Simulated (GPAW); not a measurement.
Records of electronic-structure calculations.

```json
{"subject": "CsPbBr3: optical spectrum from first principles", "lattice_ang": [[5.87, 0.0, 0.0], [0.0, 5.87, 0.0], [0.0, 0.0, 5.87]], "atoms": [["Pb", 0.5, 0.5, 0.5], ["Cs", 0.0, 0.0, 0.0], ["Br", 0.5, 0.5, 0.0], ["Br", 0.5, 0.0, 0.5], ["Br", 0.0, 0.5, 0.5]], "method": "DFT, PBE, plane-wave PAW (GPAW data sets), scalar-relativistic, RPA, optical limit (and 2 further levels or steps)", "program": "GPAW 26.7.0", "settings_of_one_run": "response mesh 6×6×6, line width 0.15 eV, local field cutoff 60 eV, cutoff 500 eV, RPA kernel", "cost": "3 runs, 7.4 min in all on 1 thread of Arm Neoverse V2, shared host (the runs of this entry)", "notes": "Excitons and phonon-assisted transitions are missing; PBE gaps are as a rule too small, which pulls the onset down and ε∞ up, while the missing spin-orbit coupling works the other way with such heavy atoms. Distinct maxima of Im ε, read by a parabola through the highest points, lie at 2.59 eV (4.7), 3.11 eV (5.1), 3.80 eV (4.4) and 4.44 eV (3.5).", "results": {"electronic_dielectric_constant_eps_infinity_mean_over_x_y_and_z_by_symmetry_where_fewer_were_run_rpa": "4.90", "main_peak_of_im_epsilon_first_axis": "3.11 eV"}}
```

[Machine, clock and banner lines and Python warnings are left out of the logs.]

[Logs are printed without paths, hosts, clocks, repeated set-up lines and the standing remarks that a program may print on its own settings, such as how far it seeks lower states.]

[Hosts, paths, dates, database ids (printed as entryN), source tags and the programs' standing remarks are cut or masked in the printed files.]
